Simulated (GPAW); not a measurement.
Records of electronic-structure calculations.

```xyz
2
Lattice="0.000 2.834 2.834 2.834 0.000 2.834 2.834 2.834 0.000" Properties=species:S:1:pos:R:3 pbc="T T T" subject="Optical response of ZnSe (Stilleite)" method="DFT, PBE, plane-wave PAW (GPAW data sets), scalar-relativistic, RPA, optical limit" program="GPAW 26.7.0" settings="response mesh 11×11×11, line width 0.15 eV, local field cutoff 50 eV, cutoff 500 eV, RPA kernel" cost="1 run, 6 s in all on 1 thread of Intel Xeon Platinum 8559C (Emerald Rapids), shared host (the runs of this entry)" notes="In this version of GPAW the matrix elements of the optical limit are incomplete, which can lower ε − 1 by up to a tenth where first-row anions or d states rule, and shift it by more in d metals. Excitons and phonon-assisted transitions are missing; PBE gaps are as a rule too small, which pulls the onset down and ε∞ up. Distinct maxima of Im ε, read by a parabola through the highest points, lie at 3.38 eV (7.0), 4.02 eV (8.0), 5.37 eV (11) and 5.67 eV (10)." electronic_dielectric_constant_eps_infinity_mean_over_x_y_and_z_by_symmetry_where_fewer_were_run_rpa="6.98" main_peak_of_im_epsilon_first_axis="5.37 eV"
Se    4.251    4.251    4.251
Zn    0.000    0.000    0.000
```

[Machine, clock and banner lines and Python warnings are left out of the logs.]

[Logs are printed without paths, hosts, clocks, repeated set-up lines and the standing remarks that a program may print on its own settings, such as how far it seeks lower states.]

[Hosts, paths, dates, database ids (printed as entryN), source tags and the programs' standing remarks are cut or masked in the printed files.]
